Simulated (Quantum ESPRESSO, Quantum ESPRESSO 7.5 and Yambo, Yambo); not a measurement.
# A GW chain in Yambo: TlBr (Pm-3m)

How does a plane-wave GW calculation on TlBr (Pm-3m) run from the first input to the gap?

Method: PBE and many-body steps on it, plane waves, in Quantum ESPRESSO 7.5 and Yambo 5.3.0.

### Step 1. Set-up

It takes space group Pm-3m (No. 221, cubic). Conventional cell: a = 3.980 Å, b = 3.980 Å, c = 3.980 Å, α = 90.00°, β = 90.00°, γ = 90.00°. Tl has 8 Br at 3.45 Å nearest. Nearest to Br lie 8 Tl at 3.45 Å. Farther neighbours and most contacts between anions are not listed.

The cell and positions come from the Crystallography Open Database and are kept as given unless a step says otherwise. Spin-orbit coupling is left out unless a step names it.

### Step 2. Ground state

This step: Quantum ESPRESSO 7.5; DFT, PBE, plane waves, norm-conserving pseudopotentials.

The ground-state density comes first.

File pw.in:

```
&control
  calculation = 'scf'
  prefix = 'x'
  outdir = 'o'
  pseudo_dir = 'pseudo'
/
&system
  ibrav = 0
  nat = 2
  ntyp = 2
  ecutwfc = 76.0
  nbnd = 24
  force_symmorphic = .true.
/
&electrons
  conv_thr = 1e-10
  electron_maxstep = 80
  mixing_beta = 0.5
/
ATOMIC_SPECIES
  Tl 204.38 Tl.upf
  Br 79.904 Br.upf
CELL_PARAMETERS angstrom
  3.9800000000 0.0000000000 0.0000000000
  0.0000000000 3.9800000000 0.0000000000
  0.0000000000 0.0000000000 3.9800000000
ATOMIC_POSITIONS crystal
  Tl 0.0000000000 0.0000000000 0.0000000000
  Br 0.5000000000 0.5000000000 0.5000000000
K_POINTS automatic
  6 6 6 0 0 0
```

The run is started by

```bash
> OMP_NUM_THREADS=1 mpirun -n 4 pw.x -nk 4 -in pw.in > pw.out
```

What it wrote:

```text
Program PWSCF v.7.5 starts

     This program is part of the open-source Quantum ESPRESSO suite
     for quantum simulation of materials; please cite
         "P. Giannozzi et al., J. Phys.:Condens. Matter 21 395502 (2009);
         "P. Giannozzi et al., J. Phys.:Condens. Matter 29 465901 (2017);
         "P. Giannozzi et al., J. Chem. Phys. 152 154105 (2020);
     in publications or presentations arising from this work. More details at
     Message from routine setup:
     using ibrav=0 with symmetry is DISCOURAGED, use correct ibrav instead

     G-vector sticks info

     bravais-lattice index     =            0
     lattice parameter (alat)  =       7.5211  a.u.
     unit-cell volume          =     425.4473 (a.u.)^3
     number of atoms/cell      =            2
     number of atomic types    =            2
     number of electrons       =        38.00
     number of Kohn-Sham states=           24
     kinetic-energy cutoff     =      76.0000  Ry
     charge density cutoff     =     304.0000  Ry
     scf convergence threshold =      1.0E-10
     mixing beta               =       0.5000
     number of iterations used =            8  plain     mixing
     Exchange-correlation= PBE
                           (   1   4   3   4   0   0   0)

     celldm(1)=   7.521110  celldm(2)=   0.000000  celldm(3)=   0.000000
     celldm(4)=   0.000000  celldm(5)=   0.000000  celldm(6)=   0.000000

     crystal axes: (cart. coord. in units of alat)
               a(1) = (   1.000000   0.000000   0.000000 )
               a(2) = (   0.000000   1.000000   0.000000 )
               a(3) = (   0.000000   0.000000   1.000000 )

     reciprocal axes: (cart. coord. in units 2 pi/alat)
               b(1) = (  1.000000  0.000000  0.000000 )
               b(2) = (  0.000000  1.000000  0.000000 )
               b(3) = (  0.000000  0.000000  1.000000 )
     Pseudo is Norm-conserving + core correction, Zval = 21.0
     Generated using ONCVPSP code by D. R. Hamann
     Using radial grid of 2026 points,  7 beta functions with:
     Pseudo is Norm-conserving + core correction, Zval = 17.0
     Generated using ONCVPSP code by D. R. Hamann
     Using radial grid of 1098 points,  6 beta functions with:
     Tl               21.00   204.38000     Tl( 1.00)
     Br               17.00    79.90400     Br( 1.00)

     48 Sym. Ops., with inversion, found

   Cartesian axes

     site n.     atom                  positions (alat units)
         1        Tl     tau(   1) = (   0.0000000   0.0000000   0.0000000  )
         2        Br     tau(   2) = (   0.5000000   0.5000000   0.5000000  )

     number of k points=    20
                       cart. coord. in units 2pi/alat
        k(    1) = (   0.0000000   0.0000000   0.0000000), wk =   0.0092593
        k(    2) = (   0.0000000   0.0000000   0.1666667), wk =   0.0555556
        k(    3) = (   0.0000000   0.0000000   0.3333333), wk =   0.0555556
        k(    4) = (   0.0000000   0.0000000  -0.5000000), wk =   0.0277778
        k(    5) = (   0.0000000   0.1666667   0.1666667), wk =   0.1111111
        k(    6) = (   0.0000000   0.1666667   0.3333333), wk =   0.2222222
        k(    7) = (   0.0000000   0.1666667  -0.5000000), wk =   0.1111111
        k(    8) = (   0.0000000   0.3333333   0.3333333), wk =   0.1111111
        k(    9) = (   0.0000000   0.3333333  -0.5000000), wk =   0.1111111
        k(   10) = (   0.0000000  -0.5000000  -0.5000000), wk =   0.0277778
     [... 8 further rows ...]
        k(   19) = (   0.3333333  -0.5000000  -0.5000000), wk =   0.0555556
        k(   20) = (  -0.5000000  -0.5000000  -0.5000000), wk =   0.0092593

     Dense  grid:    38089 G-vectors     FFT dimensions: (  45,  45,  45)

     Initial potential from superposition of free atoms

     starting charge      37.9950, renormalised to      38.0000
     Starting wfcs are   22 randomized atomic wfcs +    2 random wfcs

     per-process dynamical memory:    32.9 Mb

     Self-consistent Calculation

     iteration #  1     ecut=    76.00 Ry     beta= 0.50

     Threshold (ethr) on eigenvalues was too large:
     Diagonalizing with lowered threshold

     total energy              =    -652.97522549 Ry
     estimated scf accuracy    <       0.05541468 Ry

     iteration #  2     ecut=    76.00 Ry     beta= 0.50

     total energy              =    -652.98900958 Ry
     estimated scf accuracy    <       0.00389630 Ry

     iteration #  3     ecut=    76.00 Ry     beta= 0.50

     total energy              =    -652.98954180 Ry
     estimated scf accuracy    <       0.00048605 Ry

     iteration #  4     ecut=    76.00 Ry     beta= 0.50

     total energy              =    -652.98960026 Ry
     estimated scf accuracy    <       0.00001841 Ry

     iteration #  5     ecut=    76.00 Ry     beta= 0.50

     total energy              =    -652.98960396 Ry
     estimated scf accuracy    <       0.00000608 Ry

     iteration #  6     ecut=    76.00 Ry     beta= 0.50

     total energy              =    -652.98960467 Ry
     estimated scf accuracy    <       0.00000283 Ry

     iteration #  7     ecut=    76.00 Ry     beta= 0.50

     total energy              =    -652.98960529 Ry
     estimated scf accuracy    <       0.00000016 Ry

     iteration #  8     ecut=    76.00 Ry     beta= 0.50

     total energy              =    -652.98960531 Ry
     estimated scf accuracy    <          5.9E-10 Ry

     iteration #  9     ecut=    76.00 Ry     beta= 0.50

     End of self-consistent calculation

          k = 0.0000 0.0000 0.0000 (  4729 PWs)   bands (ev):

  -117.9294 -63.0348 -63.0348 -63.0348 -51.9405 -51.9405 -51.9405 -51.9402
   -51.9402  -6.2062  -2.5774  -2.5774  -2.4015  -2.4015  -2.4015   2.8811
     6.2296   6.2296   6.2296  14.5495  14.5495  14.7602  14.7602  14.7602

          k = 0.0000 0.0000 0.1667 (  4773 PWs)   bands (ev):

  -117.9295 -63.0349 -63.0348 -63.0348 -51.9405 -51.9405 -51.9405 -51.9402
   -51.9402  -6.1500  -2.5748  -2.5445  -2.4167  -2.4167  -2.4001   2.6523
     6.3442   6.3442   6.3873  12.7392  14.3884  14.3884  14.7214  16.0518

          k = 0.0000 0.0000 0.3333 (  4769 PWs)   bands (ev):

  -117.9295 -63.0350 -63.0348 -63.0348 -51.9405 -51.9405 -51.9405 -51.9402
   -51.9401  -6.0320  -2.5697  -2.4810  -2.4467  -2.4467  -2.3974   2.2095
     6.5925   6.5925   6.9390  10.5793  13.6595  13.6595  15.1843  18.3902

          k = 0.0000 0.0000-0.5000 (  4748 PWs)   bands (ev):

     [... further k-points ...]

     highest occupied, lowest unoccupied level (ev):     7.5293    9.3938

!    total energy              =    -652.98960531 Ry
     estimated scf accuracy    <          6.0E-11 Ry

     The total energy is the sum of the following terms:
     one-electron contribution =    -372.40856520 Ry
     hartree contribution      =     184.27710542 Ry
     xc contribution           =    -113.33962619 Ry
     ewald contribution        =    -351.51851935 Ry

     convergence has been achieved in   9 iterations

     XML data file, charge density, pseudopotentials, collected wavefunctions

=------------------------------------------------------------------------------=
   JOB DONE.
=------------------------------------------------------------------------------=
```

It took 10 s on 4 MPI ranks of Arm Neoverse V1, shared host; peak memory 0.3 GiB; 40 s of CPU time.

Numbers from this step:

* total energy: -8884.3762 eV
* gap: 1.864 eV
* k of the valence top: 0, 0, -0.5
* k of the conduction bottom: 0, 0, -0.5
* least direct gap: 1.864 eV

The gap is direct, at (0.000, 0.000, -0.500).

### Step 3. Bands along the symmetry lines

Levels along a band path, at the cheap level, show where the edges lie and whether the meshes to come will hold them.

File pw.in:

```
&control
  calculation = 'bands'
  prefix = 'x'
  outdir = 'o'
  pseudo_dir = 'pseudo'
/
&system
  ibrav = 0
  nat = 2
  ntyp = 2
  ecutwfc = 76.0
  nbnd = 25
  force_symmorphic = .true.
/
&electrons
  conv_thr = 1e-9
  electron_maxstep = 80
  diago_full_acc = .true.
  diago_thr_init = 5e-6
/
ATOMIC_SPECIES
  Tl 204.38 Tl.upf
  Br 79.904 Br.upf
CELL_PARAMETERS angstrom
  3.9800000000 0.0000000000 0.0000000000
  0.0000000000 3.9800000000 0.0000000000
  0.0000000000 0.0000000000 3.9800000000
ATOMIC_POSITIONS crystal
  Tl 0.0000000000 0.0000000000 0.0000000000
  Br 0.5000000000 0.5000000000 0.5000000000
K_POINTS crystal
  50
  0.00000000 0.00000000 0.00000000 1
  0.00000000 0.06250000 0.00000000 1
  0.00000000 0.12500000 0.00000000 1
  0.00000000 0.18750000 0.00000000 1
  0.00000000 0.25000000 0.00000000 1
  0.00000000 0.31250000 0.00000000 1
  0.00000000 0.37500000 0.00000000 1
  0.00000000 0.43750000 0.00000000 1
  0.00000000 0.50000000 0.00000000 1
  0.06250000 0.50000000 0.00000000 1
  0.12500000 0.50000000 0.00000000 1
  0.18750000 0.50000000 0.00000000 1
  0.25000000 0.50000000 0.00000000 1
  0.31250000 0.50000000 0.00000000 1
  0.37500000 0.50000000 0.00000000 1
  0.43750000 0.50000000 0.00000000 1
  0.50000000 0.50000000 0.00000000 1
  0.43750000 0.43750000 0.00000000 1
  0.37500000 0.37500000 0.00000000 1
  0.31250000 0.31250000 0.00000000 1
  0.25000000 0.25000000 0.00000000 1
  0.18750000 0.18750000 0.00000000 1
  0.12500000 0.12500000 0.00000000 1
  0.06250000 0.06250000 0.00000000 1
  0.00000000 0.00000000 0.00000000 1
  0.06250000 0.06250000 0.06250000 1
  0.12500000 0.12500000 0.12500000 1
  0.18750000 0.18750000 0.18750000 1
  0.25000000 0.25000000 0.25000000 1
  0.31250000 0.31250000 0.31250000 1
  0.37500000 0.37500000 0.37500000 1
  0.43750000 0.43750000 0.43750000 1
  0.50000000 0.50000000 0.50000000 1
  0.43750000 0.50000000 0.43750000 1
  0.37500000 0.50000000 0.37500000 1
  0.31250000 0.50000000 0.31250000 1
  0.25000000 0.50000000 0.25000000 1
  0.18750000 0.50000000 0.18750000 1
  0.12500000 0.50000000 0.12500000 1
  0.06250000 0.50000000 0.06250000 1
  0.00000000 0.50000000 0.00000000 1
  0.50000000 0.50000000 0.50000000 1
  0.50000000 0.50000000 0.43750000 1
  0.50000000 0.50000000 0.37500000 1
  0.50000000 0.50000000 0.31250000 1
  0.50000000 0.50000000 0.25000000 1
  0.50000000 0.50000000 0.18750000 1
  0.50000000 0.50000000 0.12500000 1
  0.50000000 0.50000000 0.06250000 1
  0.50000000 0.50000000 0.00000000 1
```

What it wrote:

```text
[banner, memory and clock lines left out]
Program PWSCF v.7.5 starts

     Atomic positions and unit cell read from directory:
     o/x.save/

     Message from routine setup:
     using ibrav=0 with symmetry is DISCOURAGED, use correct ibrav instead

     G-vector sticks info

     bravais-lattice index     =            0
     lattice parameter (alat)  =       7.5211  a.u.
     unit-cell volume          =     425.4473 (a.u.)^3
     number of atoms/cell      =            2
     number of atomic types    =            2
     number of electrons       =        38.00
     number of Kohn-Sham states=           25
     kinetic-energy cutoff     =      76.0000  Ry
     charge density cutoff     =     304.0000  Ry
     Exchange-correlation= PBE
                           (   1   4   3   4   0   0   0)

     celldm(1)=   7.521110  celldm(2)=   0.000000  celldm(3)=   0.000000
     celldm(4)=   0.000000  celldm(5)=   0.000000  celldm(6)=   0.000000

     crystal axes: (cart. coord. in units of alat)
               a(1) = (   1.000000   0.000000   0.000000 )
               a(2) = (   0.000000   1.000000   0.000000 )
               a(3) = (   0.000000   0.000000   1.000000 )

     reciprocal axes: (cart. coord. in units 2 pi/alat)
               b(1) = (  1.000000  0.000000  0.000000 )
               b(2) = (  0.000000  1.000000  0.000000 )
               b(3) = (  0.000000  0.000000  1.000000 )
     Pseudo is Norm-conserving + core correction, Zval = 21.0
     Generated using ONCVPSP code by D. R. Hamann
     Using radial grid of 2026 points,  7 beta functions with:
     Pseudo is Norm-conserving + core correction, Zval = 17.0
     Generated using ONCVPSP code by D. R. Hamann
     Using radial grid of 1098 points,  6 beta functions with:
     Tl               21.00   204.38000     Tl( 1.00)
     Br               17.00    79.90400     Br( 1.00)

     48 Sym. Ops., with inversion, found

   Cartesian axes

     site n.     atom                  positions (alat units)
         1        Tl     tau(   1) = (   0.0000000   0.0000000   0.0000000  )
         2        Br     tau(   2) = (   0.5000000   0.5000000   0.5000000  )

     number of k points=    50
                       cart. coord. in units 2pi/alat
        k(    1) = (   0.0000000   0.0000000   0.0000000), wk =   0.0400000
        k(    2) = (   0.0000000   0.0625000   0.0000000), wk =   0.0400000
        k(    3) = (   0.0000000   0.1250000   0.0000000), wk =   0.0400000
[...]
[... 38 further rows ...]
        k(   49) = (   0.5000000   0.5000000   0.0625000), wk =   0.0400000
        k(   50) = (   0.5000000   0.5000000   0.0000000), wk =   0.0400000

     Dense  grid:    38089 G-vectors     FFT dimensions: (  45,  45,  45)

     The potential is recalculated from file :
     o/x.save/charge-density

     Starting wfcs are   22 randomized atomic wfcs +    3 random wfcs

     Band Structure Calculation

     End of band structure calculation

          k = 0.0000 0.0000 0.0000 (  4729 PWs)   bands (ev):

  -117.9295 -63.0349 -63.0349 -63.0349 -51.9404 -51.9404 -51.9404 -51.9401
   -51.9401  -6.2062  -2.5775  -2.5775  -2.4016  -2.4016  -2.4016   2.8811
     6.2297   6.2297   6.2297  14.5495  14.5495  14.7602  14.7602  14.7602
    18.6878

          k = 0.0000 0.0625 0.0000 (  4773 PWs)   bands (ev):

[...]
18.9479

          k = 0.0000 0.1250 0.0000 (  4793 PWs)   bands (ev):

[...]
19.5717

[...]
k = 0.5000 0.5000 0.0625 (  4748 PWs)   bands (ev):

[...]
18.1731

          k = 0.5000 0.5000 0.0000 (  4780 PWs)   bands (ev):

[...]
-51.9400  -5.8569  -2.5049  -2.4448  -2.4448  -2.4054  -2.3498   3.7820
     4.6048   4.6048   6.8125  12.4037  12.4037  14.9207  15.2301  17.8771
    18.0509

     XML data file, pseudopotentials, collected wavefunctions
```

The job ended after 6.5 s (4 MPI ranks; peak memory 0.25 GiB).

This step gave:

```
gap                        : 1.864 eV
k of the valence top       : 0, 0.5, 0
k of the conduction bottom : 0, 0.5, 0
least direct gap           : 1.864 eV
```

The gap is 1.864 eV, as in the run before at this level.

The electronic bands at the labelled points (eV, zero at the top of the highest filled band):

| point | band 16 | band 17 | band 18 | band 19 | band 20 | band 21 | band 22 | band 23 |
| --- | --- | --- | --- | --- | --- | --- | --- | --- |
| Γ | -4.65 | -1.30 | -1.30 | -1.30 | 7.02 | 7.02 | 7.23 | 7.23 |
| halfway | -5.10 | -1.06 | -1.06 | -0.92 | 4.08 | 6.49 | 6.49 | 7.40 |
| X | -5.53 | -0.80 | -0.80 | 0.00 | 1.86 | 5.77 | 5.77 | 8.02 |
| halfway | -5.00 | -2.09 | -1.12 | -0.76 | 3.40 | 5.12 | 6.40 | 8.68 |
| M | -3.75 | -2.92 | -2.92 | -0.72 | 4.87 | 4.87 | 7.39 | 7.70 |
| halfway | -4.98 | -2.18 | -0.92 | -0.37 | 3.63 | 5.45 | 6.50 | 8.65 |
| Γ | -4.65 | -1.30 | -1.30 | -1.30 | 7.02 | 7.02 | 7.23 | 7.23 |
| halfway | -4.73 | -1.84 | -1.84 | -0.57 | 4.46 | 4.46 | 4.92 | 9.99 |
| R | -2.75 | -1.92 | -1.92 | -1.92 | 2.15 | 2.15 | 2.15 | 12.81 |
| halfway | -4.47 | -2.06 | -1.43 | -1.39 | 3.49 | 3.65 | 5.83 | 9.77 |
| X | -5.53 | -0.80 | -0.80 | 0.00 | 1.86 | 5.77 | 5.77 | 8.02 |
| jump to R | -2.75 | -1.92 | -1.92 | -1.92 | 2.15 | 2.15 | 2.15 | 12.81 |
| halfway | -3.34 | -2.49 | -2.49 | -1.38 | 3.42 | 3.42 | 4.13 | 9.71 |
| M | -3.75 | -2.92 | -2.92 | -0.72 | 4.87 | 4.87 | 7.39 | 7.70 |

The electronic bands as a text plot (rows in eV, shown from -8.0 to 7.2 only):

```
    6.9 |+++         +  +++   +++++                             +
    6.3 |+  +++    ++      +++ +++ +++               ++++      +
    5.6 | +    ++++         ++++                    +   ++
    5.0 |  +       +++++++++         ++++++           ++      + +
    4.4 |   +        +  ++    +         ++        ++ +       + +
    3.7 |                 ++++            +++    +  +         +
    3.1 |    +     ++                      ++    +++ +++    ++
    2.5 |     +   +                          +  ++      + ++
    1.8 |      +++                            ++         +
    1.2 |
    0.6 |
   -0.1 |      ****         **        **                **
   -0.7 |   ********************     *  **           *****     **
   -1.3 |****     * *     *   ********    *       ******    ***
   -2.0 |          ***      ***       ****************    **
   -2.6 |            ** ****                  ***         * *****
   -3.2 |              *                     *   *         ****
   -3.9 |             ****                 **     **           **
   -4.5 |**          *    *     *****   ***         *
   -5.1 |  ****   ***      *****     ***             ***
   -5.8 |      ***                                      **
   -6.4 |
   -7.0 |
   -7.7 |
         Γ      X      M          Γ            R        X|R     M
```

(Part 1 of 3 ends here.)

[Paths, hosts, dates, memory and timing lines, banners, echoed tables and standing remarks are left out of the program output.]

[Logs are printed without paths, hosts, clocks, repeated set-up lines and the standing remarks that a program may print on its own settings, such as how far it seeks lower states.]

[Runs of the session that timed out or met a known fault of the program may be left out.]

[Hosts, paths, dates, database ids (printed as entryN), source tags and the programs' standing remarks are cut or masked in the printed files.]
